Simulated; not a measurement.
Planning a run of the program on SiO2 (Cristobalite). The input:

```yaml
crystal:
  lattice:
    - [4.78272, 0.0, 0.0]
    - [0.0, 4.78272, 0.0]
    - [0.0, 0.0, 6.68448]
  atoms:
    - { symbol: Si, position: [0.3217518308, 0.3217518308, 0.0] }
    - { symbol: Si, position: [0.1782481692, 0.8217518308, 0.25] }
    - { symbol: Si, position: [0.6782481692, 0.6782481692, 0.5] }
    - { symbol: Si, position: [0.8217518308, 0.1782481692, 0.75] }
    - { symbol: O, position: [0.2298698716, 0.1497557, 0.1994143918] }
    - { symbol: O, position: [0.3502443, 0.7298698716, 0.4494143918] }
    - { symbol: O, position: [0.7701301284, 0.8502443, 0.6994143918] }
    - { symbol: O, position: [0.6497557, 0.2701301284, 0.9494143918] }
    - { symbol: O, position: [0.7298698716, 0.3502443, 0.5505856082] }
    - { symbol: O, position: [0.8502443, 0.7701301284, 0.3005856082] }
    - { symbol: O, position: [0.2701301284, 0.6497557, 0.0505856082] }
    - { symbol: O, position: [0.1497557, 0.2298698716, 0.8005856082] }
kpoints:
  mp_grid: { grid: [4, 4, 2] }
hamiltonian:
  xc: pbe
  pseudopotentials: { kind: paw, paw: { folder: soft_1 } }
scf:
  occupations: { method: fixed }
gw:
  n_empty_bands: 650
  ecut_chi: 140
  qp_bands: [v4, c4]
  qp_kpoints: band_edges
  screening: { model: contour_deformation }
```

The database entry behind the starting cell lists a temperature of 340 K, so it need not match the best structure at ambient conditions.

```sh
dft run input.yaml --threads 2 --pin off --max-ram 73728MiB --backend cuda --events-out ev --progress --plain --runs-dir out --devices 1 --max-vram 13GiB
```

**Question.** Estimate wall time and host memory on 1 × NVIDIA H100 80GB HBM3 (shared by 6 runs) with 2 threads of AMD EPYC 7R13 (Zen 3), shared host.

It took 24 s; on shared hardware allow 12 s to 49 s. Peak host memory was 2.2 GiB. The sizes that set the cost: 2959 plane waves a state, 12 irreducible k points, 682 bands summed, 585 plane waves in the screening and 8 SCF cycles.

The screening grows as filled bands × empty bands × pairs of k points, times the square of the screening basis for the matrix.

[Paths, hosts, dates, memory and timing lines, banners, echoed tables and standing remarks are left out of the program output.]

[Logs are printed without paths, hosts, clocks, repeated set-up lines and the standing remarks that a program may print on its own settings, such as how far it seeks lower states.]

[Runs of the session that timed out or met a known fault of the program may be left out.]

[Cells called generated may have been cut or substituted from an entry of the Crystallography Open Database or the Materials Project.]

[Hosts, paths, dates, database ids (printed as entryN), source tags and the programs' standing remarks are cut or masked in the printed files.]
